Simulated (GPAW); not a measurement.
**GdS: a ladder in the plane-wave cutoff**

Wanted: the cheapest choice of the plane-wave cutoff that holds the magnetic results of GdS.

Calculated with GPAW 26.7.0; LDA with U = 6 eV on Gd f; plane waves with GPAW's PAW setups, scalar-relativistic.

## 1. Starting point

Symmetry: Fm-3m, No. 225, cubic system. Conventional cell: a = 5.591 Å, b = 5.591 Å, c = 5.591 Å, α = 90.00°, β = 90.00°, γ = 90.00°. Nearest to Gd lie 6 S at 2.80 Å. Nearest to S lie 6 Gd at 2.80 Å. Farther neighbours and most contacts between anions are not listed.

Coordinates:

```
Gd S
1.0
     0.00000    2.79560    2.79560
     2.79560    0.00000    2.79560
     2.79560    2.79560    0.00000
Gd S
1 1
Direct
  0.00000 0.00000 0.00000
  0.50000 0.50000 0.50000
```

The cell comes from a database of computed structures and need not be the stable phase.

## 2. Rung 1 (250 eV), start ferro +

The ladder starts at a low cutoff and climbs, to see from where on the results stand still.

order1.py reads:

```python
import json
import numpy as np
from ase import Atoms
from ase.parallel import paropen, parprint
from gpaw import GPAW

atoms = Atoms(['Gd', 'S'],
    cell=[[0.0, 2.7955984, 2.7955984],
         [2.7955984, 0.0, 2.7955984],
         [2.7955984, 2.7955984, 0.0]],
    scaled_positions=[[0.0, 0.0, 0.0],
         [0.5, 0.5, 0.5]],
    pbc=True,
    magmoms=[7.0, 0.0])
atoms.calc = GPAW(mode={'name': 'pw', 'ecut': 250},
    xc='LDA',
    kpts={'size': (6, 6, 6), 'gamma': True},
    occupations={'name': 'fermi-dirac', 'width': 0.05},
    convergence={'density': 1e-05, 'energy': 1e-05},
    maxiter=200,
    setups={'Gd': ':f,6.0'},
    symmetry={'tolerance': 1e-4},
    txt='order1.txt')
e = atoms.get_potential_energy(force_consistent=True)
res = {'free_energy': e, 'energy_sigma0': atoms.get_potential_energy(), 'fermi_energy': atoms.calc.get_fermi_level()}
res['moments'] = atoms.get_magnetic_moments().tolist()
res['total'] = atoms.get_magnetic_moment()
parprint('site moments (muB):', np.round(res['moments'], 3))
parprint(f"total moment: {res['total']:.3f} muB")
parprint(f'free energy: {e:.6f} eV')
atoms.calc.write('order1.gpw')
with paropen('results.json', 'w') as f:
    json.dump(res, f)
```

Launch:

```sh
OMP_NUM_THREADS=1 python3 order1.py > order1.log
```

Numbers of over 12 decimals in the logs are rounded to 6 here.

Log:

```text
site moments (muB): [ 6.936 -0.035]
total moment: 7.074 muB
free energy: -22.288468 eV

--- order1.txt ---
Input parameters:
  mode=PW(ecut=250),
  convergence={'density': 1e-05, 'energy': 1e-05},
  kpts=MonkhorstPack(size=(6, 6, 6), gamma=True),
  maxiter=200,
  occupations=Occupations(name='fermi-dirac', width=0.05),
  setups={'Gd': ':f,6.0'},
  symmetry=Symmetry(tolerance=0.0001),
  xc=XC(name='LDA')

Diagonalizing LCAO Hamiltonian
Converting LCAO to pw mode

                S

       Gd

Atoms  # Å, Bohr magnetons
|   | symbol |        x |        y |        z |    initial magnetic moments |
|---|--------|----------|----------|----------|-----------------------------|
| 0 |     Gd | 0.000000 | 0.000000 | 0.000000 | ( 0.0000,  0.0000,  7.0000) |
| 1 |      S | 2.795598 | 2.795598 | 2.795598 | ( 0.0000,  0.0000,  0.0000) |

Unit cell  # Å
| periodic |        x |        y |        z |  lengths |    angles |
|----------|----------|----------|----------|----------|-----------|
|      yes | 0.000000 | 2.795598 | 2.795598 | 3.953573 | 60.000000 |
|      yes | 2.795598 | 0.000000 | 2.795598 | 3.953573 | 60.000000 |
|      yes | 2.795598 | 2.795598 | 0.000000 | 3.953573 | 60.000000 |

Number of symmetries: 48

BZ-sampling:
  Number of BZ points: 216
  Number of IBZ points: 16

  Monkhorst-Pack size: [6, 6, 6]
  Monkhorst-Pack shift: [0.083333, 0.083333, 0.083333]

Plane wave coefficients: 403
Cutoff: 250.0 eV

Spin-components: 2 (collinear spins)
Bands:           23
Projectors:      13
Spin-degeneracy: 1
Datatype:        complex128

Parallelization:
  kpt:    1
  domain: 1
  band:   1

Density:
  Valence electrons: 24.0
  Components: 2
  Grid points: [15 15 15]
  Charge: 0.0  # |e|

Potential:
  Grid points: [15 15 15]

[... setups left out ...]
Reference energy: -317320.604007  # eV

eigensolver:
  PPCG
  Converge bands: occupied
  niter=2

density mixing:
  MSR1-Mixer
  Pratt-step length: 0.05
  Maximum mixing coefficient: 0.75
  Old densities: 10
  SVD Regularization: 0.005
  Good broyden scale: 1.0
  Trust region scale: 1.0
  Backstep threshold: 4.0
  History deletion threshold: 6.0
  Fourier metric: weight=20.0, sigma=0.015

occupation numbers:
  Fermi-Dirac:
    width: 0.0500  # eV

poisson solver:
  ecut: 2000.0  # eV

xc functional:
  name: None

convergence criteria:
- Maximum integral of absolute [dens]ity change: 1e-05 electrons / valence electron
- Maximum [total energy] change in last 3 cyles: 1e-05 eV / valence electron
- Maximum integral of absolute [eigenst]ate change: 4e-08 eV^2 / valence electron
maximum number of iterations: 200

SCF iterations
|iter     |      energy | eigst |  dens |  magmom |
|---------|-------------|-------|-------|---------|
|iter:   1|       0s |  -27.079806 | -0.07 |       |  +6.9976|
|iter:   2|       0s |  -25.493633 | -1.64 | -0.94 |  +6.9988|
|iter:   3|       1s |  -22.691357 | -0.93 | -1.00 |  +7.0409|
|iter:   4|       2s |  -22.281745 | -1.57 | -1.25 |  +7.0702|
|iter:   5|       2s |  -22.308202 | -2.25 | -1.54 |  +7.0855|
|iter:   6|       3s |  -22.287692 | -3.25 | -1.90 |  +7.0788|
|iter:   7|       3s |  -22.286403 | -3.85 | -2.17 |  +7.0749|
|iter:   8|       4s |  -22.286401 | -5.53 | -2.89 |  +7.0747|
|iter:   9|       5s |  -22.286405c| -7.06 | -3.50 |  +7.0741|
|iter:  10|       5s |  -22.286405c| -8.41c| -4.27 |  +7.0740|
|iter:  11|       6s |  -22.286405c| -8.06c| -4.77 |  +7.0739|
|iter:  12|       6s |  -22.286405c| -9.44c| -5.54c|  +7.0739|

Converged in 12 steps
Energy contributions relative to reference atoms: (reference = -317320.604007)

Energy contributions:
  Kinetic:          49.432270
  Coulomb:         -45.745813
  Zero:              0.596910
  External:          0.000000
  Xc:              -26.567709
  Entropy:          -0.004127
  Spinorbit:         0.000000
  ----------------------------
  Free energy:     -22.288468
  Extrapolated:    -22.286405

dipole moment: (-31.116896, -31.116896, -31.116896)  # |e|*Ang

Total magnetic moment: (0.000000, 0.000000, 7.073886)

Local magnetic moments
|        x |        y |         z |
|----------|----------|-----------|
| 0.000000 | 0.000000 |  6.936284 |  # Gd   0
| 0.000000 | 0.000000 | -0.035226 |  # S    1

Fermi level: 10.655
Eigenvalues  # (at kpt = [0.000, 0.000, 0.000])
| band index |      eig [eV] | occ [0-1] |      eig [eV] | occ [0-1] |
|------------|---------------|-----------|---------------|-----------|
|          0 |       -35.447 |     1.000 |       -32.473 |     1.000 |
|        ... |               |           |               |           |
|          5 |         2.215 |     1.000 |         7.184 |     1.000 |
|          6 |         2.215 |     1.000 |         7.184 |     1.000 |
|          7 |         2.215 |     1.000 |         7.184 |     1.000 |
|          8 |         2.301 |     1.000 |        10.720 |     0.214 |
|          9 |         2.378 |     1.000 |        10.720 |     0.214 |
|         10 |         2.378 |     1.000 |        10.720 |     0.214 |
|         11 |         2.378 |     1.000 |        11.682 |     0.000 |
|         12 |         7.480 |     1.000 |        11.682 |     0.000 |
|         13 |         7.480 |     1.000 |        11.687 |     0.000 |
|         14 |         7.480 |     1.000 |        12.879 |     0.000 |
|         15 |        10.150 |     1.000 |        13.433 |     0.000 |
|         16 |        10.150 |     1.000 |        13.433 |     0.000 |
|         17 |        10.150 |     1.000 |        13.433 |     0.000 |
|         18 |        11.000 |     0.001 |        13.650 |     0.000 |
|         19 |        11.000 |     0.001 |        13.650 |     0.000 |
|         20 |        11.405 |     0.000 |        13.650 |     0.000 |
|        ... |               |           |               |           |
|         22 |        23.382 |     0.000 |        24.087 |     0.000 |

No gap
No difference between direct/indirect transitions
```

Wall time 9.4 s (1 MPI rank of Arm Neoverse V2, shared host); peak memory 0.15 GiB.

Numbers from this step:

```yaml
magnetization: 7.074 μB
final_state: ferromagnetic
largest_moment: 6.936 μB
```

After 12 cycles the largest moment stands at 6.94 μB.

## 3. Rung 1 (250 eV), start antiferro q=(0,0,1/2) +-

The second start gives the energy difference between the two end states, the quantity that is followed up the ladder. Its q is in fractions of the reciprocal vectors of the first run's cell.

order2.py is the script of step 2 with these lines changed:

```diff
@@ -6,13 +6,15 @@
 
-atoms = Atoms(['Gd', 'S'],
+atoms = Atoms(['Gd', 'Gd', 'S', 'S'],
     cell=[[0.0, 2.7955984, 2.7955984],
          [2.7955984, 0.0, 2.7955984],
-         [2.7955984, 2.7955984, 0.0]],
+         [5.59119679, 5.59119679, 0.0]],
     scaled_positions=[[0.0, 0.0, 0.0],
-         [0.5, 0.5, 0.5]],
+         [0.0, 0.0, 0.5],
+         [0.5, 0.5, 0.25],
+         [0.5, 0.5, 0.75]],
     pbc=True,
-    magmoms=[7.0, 0.0])
+    magmoms=[7.0, -7.0, 0.0, 0.0])
 atoms.calc = GPAW(mode={'name': 'pw', 'ecut': 250},
     xc='LDA',
-    kpts={'size': (6, 6, 6), 'gamma': True},
+    kpts={'size': (6, 6, 3), 'gamma': True},
     occupations={'name': 'fermi-dirac', 'width': 0.05},
@@ -22,3 +24,3 @@
     symmetry={'tolerance': 1e-4},
-    txt='order1.txt')
+    txt='order2.txt')
 e = atoms.get_potential_energy(force_consistent=True)
@@ -30,3 +32,3 @@
 parprint(f'free energy: {e:.6f} eV')
-atoms.calc.write('order1.gpw')
+atoms.calc.write('order2.gpw')
 with paropen('results.json', 'w') as f:
```

Launch:

```sh
OMP_NUM_THREADS=1 python3 order2.py > order2.log
```

Log:

```text
site moments (muB): [ 6.977 -6.977 -0.    -0.   ]
total moment: -0.000 muB
free energy: -44.627444 eV

--- order2.txt ---
Input parameters:
  mode=PW(ecut=250),
  convergence={'density': 1e-05, 'energy': 1e-05},
  kpts=MonkhorstPack(size=(6, 6, 3), gamma=True),
  maxiter=200,
  occupations=Occupations(name='fermi-dirac', width=0.05),
  setups={'Gd': ':f,6.0'},
  symmetry=Symmetry(tolerance=0.0001),
  xc=XC(name='LDA')

Diagonalizing LCAO Hamiltonian
Converting LCAO to pw mode

                         S
                S

                Gd
       Gd

Atoms  # Å, Bohr magnetons
|   | symbol |        x |        y |        z |    initial magnetic moments |
|---|--------|----------|----------|----------|-----------------------------|
| 0 |     Gd | 0.000000 | 0.000000 | 0.000000 | ( 0.0000,  0.0000,  7.0000) |
| 1 |     Gd | 2.795598 | 2.795598 | 0.000000 | ( 0.0000,  0.0000, -7.0000) |
| 2 |      S | 2.795598 | 2.795598 | 2.795598 | ( 0.0000,  0.0000,  0.0000) |
| 3 |      S | 5.591197 | 5.591197 | 2.795598 | ( 0.0000,  0.0000,  0.0000) |

Number of symmetries: 4

BZ-sampling:
  Number of BZ points: 108
  Number of IBZ points: 34

  Monkhorst-Pack size: [6, 6, 3]
  Monkhorst-Pack shift: [0.083333, 0.083333, 0.0]

Plane wave coefficients: 797
Cutoff: 250.0 eV

Spin-components: 2 (collinear spins)
Bands:           33
Projectors:      26
Spin-degeneracy: 1
Datatype:        complex128

Parallelization:
  kpt:    1
  domain: 1
  band:   1

Density:
  Valence electrons: 48.0
  Components: 2
  Grid points: [15 15 30]
  Charge: 0.0  # |e|

Potential:
  Grid points: [15 15 30]

[... setups left out ...]
[...]
|iter:  11|      30s |  -44.624578c| -7.72c| -4.60 |  +0.0000|
|iter:  12|      31s |  -44.624578c| -7.97c| -5.20c|  -0.0000|

Converged in 12 steps
Energy contributions relative to reference atoms: (reference = -634641.208014)

Energy contributions:
  Kinetic:          98.655242
  Coulomb:         -91.262504
  Zero:              1.197042
  External:          0.000000
  Xc:              -53.211492
  Entropy:          -0.005732
  Spinorbit:         0.000000
  ----------------------------
  Free energy:     -44.627444
  Extrapolated:    -44.624578

dipole moment: (-62.233977, -62.233977, -62.233977)  # |e|*Ang

Total magnetic moment: (0.000000, 0.000000, -0.000000)

Local magnetic moments
|        x |        y |         z |
|----------|----------|-----------|
| 0.000000 | 0.000000 |  6.977005 |  # Gd   0
| 0.000000 | 0.000000 | -6.977005 |  # Gd   1
| 0.000000 | 0.000000 | -0.000000 |  # S    2
| 0.000000 | 0.000000 | -0.000000 |  # S    3

Fermi level: 10.605
Eigenvalues  # (at kpt = [0.000, 0.000, 0.000])
| band index |      eig [eV] | occ [0-1] |      eig [eV] | occ [0-1] |
|------------|---------------|-----------|---------------|-----------|
|          0 |       -35.439 |     1.000 |       -35.439 |     1.000 |
|        ... |               |           |               |           |
|         18 |         5.412 |     1.000 |         5.412 |     1.000 |
|         19 |         5.412 |     1.000 |         5.412 |     1.000 |
|         20 |         7.323 |     1.000 |         7.323 |     1.000 |
|         21 |         7.330 |     1.000 |         7.330 |     1.000 |
[...]
|         29 |        12.405 |     0.000 |        12.405 |     0.000 |
|         30 |        13.375 |     0.000 |        13.375 |     0.000 |
|         31 |        13.594 |     0.000 |        13.594 |     0.000 |
|         32 |        13.594 |     0.000 |        13.594 |     0.000 |

No gap
No difference between direct/indirect transitions
```

Run time: 39 s. Hardware: 1 MPI rank; peak memory 0.19 GiB.

Spin moment in the augmentation sphere by atom:

```tsv
atom	spin moment in the augmentation sphere (μB)
Gd1	6.98
Gd2	-6.98
S3	0.00
S4	0.00
```

Numbers from this step:

| Property | Result |
| --- | --- |
| magnetization | 0 μB |
| final state | antiferromagnetic |

This start lies -25.3 meV a seeded atom from the first; its largest moment is 6.98 μB.

## 4. Rung 2 (325 eV), start ferro +

order1.py is the script of step 2 with these lines changed:

```diff
@@ -14,3 +14,3 @@
     magmoms=[7.0, 0.0])
-atoms.calc = GPAW(mode={'name': 'pw', 'ecut': 250},
+atoms.calc = GPAW(mode={'name': 'pw', 'ecut': 325},
     xc='LDA',
```

Launch:

```sh
OMP_NUM_THREADS=1 python3 order1.py > order1.log
```

Log:

```text
site moments (muB): [ 6.936 -0.036]
total moment: 7.073 muB
free energy: -22.530922 eV

--- order1.txt ---
Input parameters:
  mode=PW(ecut=325),
  convergence={'density': 1e-05, 'energy': 1e-05},
  kpts=MonkhorstPack(size=(6, 6, 6), gamma=True),
  maxiter=200,
  occupations=Occupations(name='fermi-dirac', width=0.05),
  setups={'Gd': ':f,6.0'},
  symmetry=Symmetry(tolerance=0.0001),
  xc=XC(name='LDA')

[...]
|          8 |         2.305 |     1.000 |        10.713 |     0.223 |
[...]
|         18 |        10.996 |     0.001 |        13.658 |     0.000 |
|         19 |        10.996 |     0.001 |        13.658 |     0.000 |
|         20 |        11.405 |     0.000 |        13.658 |     0.000 |
|        ... |               |           |               |           |
|         22 |        23.334 |     0.000 |        24.033 |     0.000 |

No gap
No difference between direct/indirect transitions


[key lines of the parts left out:]
Free energy:     -22.530922
Converged in 12 steps
dipole moment: (-31.116073, -31.116073, -31.116073)  # |e|*Ang
Fermi level: 10.650
```

The job ended after 14 s (1 MPI rank; peak memory 0.16 GiB).

Read from the output:

| Property | Result |
| --- | --- |
| magnetization | 7.073 μB |
| final state | ferromagnetic |
| largest moment | 6.936 μB |

The largest moment is that of rung 1, at 1.5 times its CPU time.

## 5. Rung 2 (325 eV), start antiferro q=(0,0,1/2) +-

order2.py is the script of step 3 with these lines changed:

```diff
@@ -16,3 +16,3 @@
     magmoms=[7.0, -7.0, 0.0, 0.0])
-atoms.calc = GPAW(mode={'name': 'pw', 'ecut': 250},
+atoms.calc = GPAW(mode={'name': 'pw', 'ecut': 325},
     xc='LDA',
```

Launch:

```sh
OMP_NUM_THREADS=1 python3 order2.py > order2.log
```

Log:

```text
site moments (muB): [ 6.977 -6.977 -0.    -0.   ]
total moment: -0.000 muB
free energy: -45.111794 eV

--- order2.txt ---
Input parameters:
  mode=PW(ecut=325),
  convergence={'density': 1e-05, 'energy': 1e-05},
  kpts=MonkhorstPack(size=(6, 6, 3), gamma=True),
  maxiter=200,
  occupations=Occupations(name='fermi-dirac', width=0.05),
  setups={'Gd': ':f,6.0'},
  symmetry=Symmetry(tolerance=0.0001),
  xc=XC(name='LDA')

[...]
|         20 |         7.317 |     1.000 |         7.317 |     1.000 |
|         21 |         7.324 |     1.000 |         7.324 |     1.000 |
[...]
|         29 |        12.397 |     0.000 |        12.397 |     0.000 |
|         30 |        13.371 |     0.000 |        13.208 |     0.000 |
|         31 |        13.589 |     0.000 |        13.371 |     0.000 |
|         32 |        13.589 |     0.000 |        13.589 |     0.000 |

No gap
No difference between direct/indirect transitions


[key lines of the parts left out:]
Free energy:     -45.111794
Converged in 13 steps
dipole moment: (-62.232373, -62.232373, -62.232373)  # |e|*Ang
Fermi level: 10.600
```

Wall time 75 s (1 MPI rank); peak memory 0.22 GiB.

Read from the output:

| Item | Value |
| --- | --- |
| magnetization | 0 μB |
| final state | antiferromagnetic |
| largest moment | 6.977 μB |

This start lies -25.0 meV a seeded atom from the first, a change of +0.3 meV since rung 1; its largest moment is 6.98 μB.

## 6. Rung 3 (400 eV), start ferro +

order1.py is the script of step 4 with these lines changed:

```diff
@@ -14,3 +14,3 @@
     magmoms=[7.0, 0.0])
-atoms.calc = GPAW(mode={'name': 'pw', 'ecut': 325},
+atoms.calc = GPAW(mode={'name': 'pw', 'ecut': 400},
     xc='LDA',
```

Launch:

```sh
OMP_NUM_THREADS=1 python3 order1.py > order1.log
```

Log:

```text
site moments (muB): [ 6.948 -0.036]
total moment: 7.073 muB
free energy: -22.705206 eV

--- order1.txt ---
Input parameters:
  mode=PW(ecut=400),
  convergence={'density': 1e-05, 'energy': 1e-05},
  kpts=MonkhorstPack(size=(6, 6, 6), gamma=True),
  maxiter=200,
  occupations=Occupations(name='fermi-dirac', width=0.05),
  setups={'Gd': ':f,6.0'},
  symmetry=Symmetry(tolerance=0.0001),
  xc=XC(name='LDA')

[...]
|          8 |         2.180 |     1.000 |        10.711 |     0.218 |
[...]
|         18 |        10.994 |     0.001 |        13.543 |     0.000 |
|         19 |        10.994 |     0.001 |        13.543 |     0.000 |
|         20 |        11.402 |     0.000 |        13.543 |     0.000 |
|        ... |               |           |               |           |
|         22 |        23.324 |     0.000 |        24.027 |     0.000 |

No gap
No difference between direct/indirect transitions


[key lines of the parts left out:]
Free energy:     -22.705206
Converged in 12 steps
dipole moment: (-31.121034, -31.121034, -31.121034)  # |e|*Ang
Fermi level: 10.647
```

Run time: 13 s. Hardware: 1 MPI rank; peak memory 0.17 GiB.

Numbers from this step:

* magnetization: 7.073 μB
* final state: ferromagnetic
* largest moment: 6.948 μB

The largest moment moves by +0.01 μB from rung 2, at 0.90 times its CPU time.

## 7. Rung 3 (400 eV), start antiferro q=(0,0,1/2) +-

order2.py is the script of step 5 with these lines changed:

```diff
@@ -16,3 +16,3 @@
     magmoms=[7.0, -7.0, 0.0, 0.0])
-atoms.calc = GPAW(mode={'name': 'pw', 'ecut': 325},
+atoms.calc = GPAW(mode={'name': 'pw', 'ecut': 400},
     xc='LDA',
```

Launch:

```sh
OMP_NUM_THREADS=1 python3 order2.py > order2.log
```

Log:

```text
site moments (muB): [ 6.989 -6.989  0.     0.   ]
total moment: 0.000 muB
free energy: -45.460507 eV

--- order2.txt ---
Input parameters:
  mode=PW(ecut=400),
  convergence={'density': 1e-05, 'energy': 1e-05},
  kpts=MonkhorstPack(size=(6, 6, 3), gamma=True),
  maxiter=200,
  occupations=Occupations(name='fermi-dirac', width=0.05),
  setups={'Gd': ':f,6.0'},
  symmetry=Symmetry(tolerance=0.0001),
  xc=XC(name='LDA')

[...]
|         20 |         7.308 |     1.000 |         7.308 |     1.000 |
|         21 |         7.315 |     1.000 |         7.315 |     1.000 |
[...]
|         29 |        12.358 |     0.000 |        12.358 |     0.000 |
|         30 |        13.367 |     0.000 |        13.367 |     0.000 |
|         31 |        13.588 |     0.000 |        13.588 |     0.000 |
|         32 |        13.588 |     0.000 |        13.588 |     0.000 |

No gap
No difference between direct/indirect transitions


[key lines of the parts left out:]
Free energy:     -45.460507
Converged in 12 steps
dipole moment: (-62.242114, -62.242114, -62.242114)  # |e|*Ang
Fermi level: 10.595
```

Elapsed: 68 s, on 1 MPI rank; peak memory 0.25 GiB.

Numbers from this step:

```
magnetization  : 0 μB
final state    : antiferromagnetic
largest moment : 6.989 μB
```

This start lies -25.0 meV a seeded atom from the first, a change of -0.1 meV since rung 2; its largest moment is 6.99 μB.

[end of part 1 of 2]

[Logs and program files are shortened in this print: banners, set-up blocks, solver, clock and traceback lines can be left out without a mark of their own.]

[Logs are printed without paths, hosts, clocks, repeated set-up lines and the standing remarks that a program may print on its own settings, such as how far it seeks lower states.]

[Hosts, paths, dates, database ids (printed as entryN), source tags and the programs' standing remarks are cut or masked in the printed files.]

[Where a cell is said to come from a database of computed structures, the database is the Materials Project.]
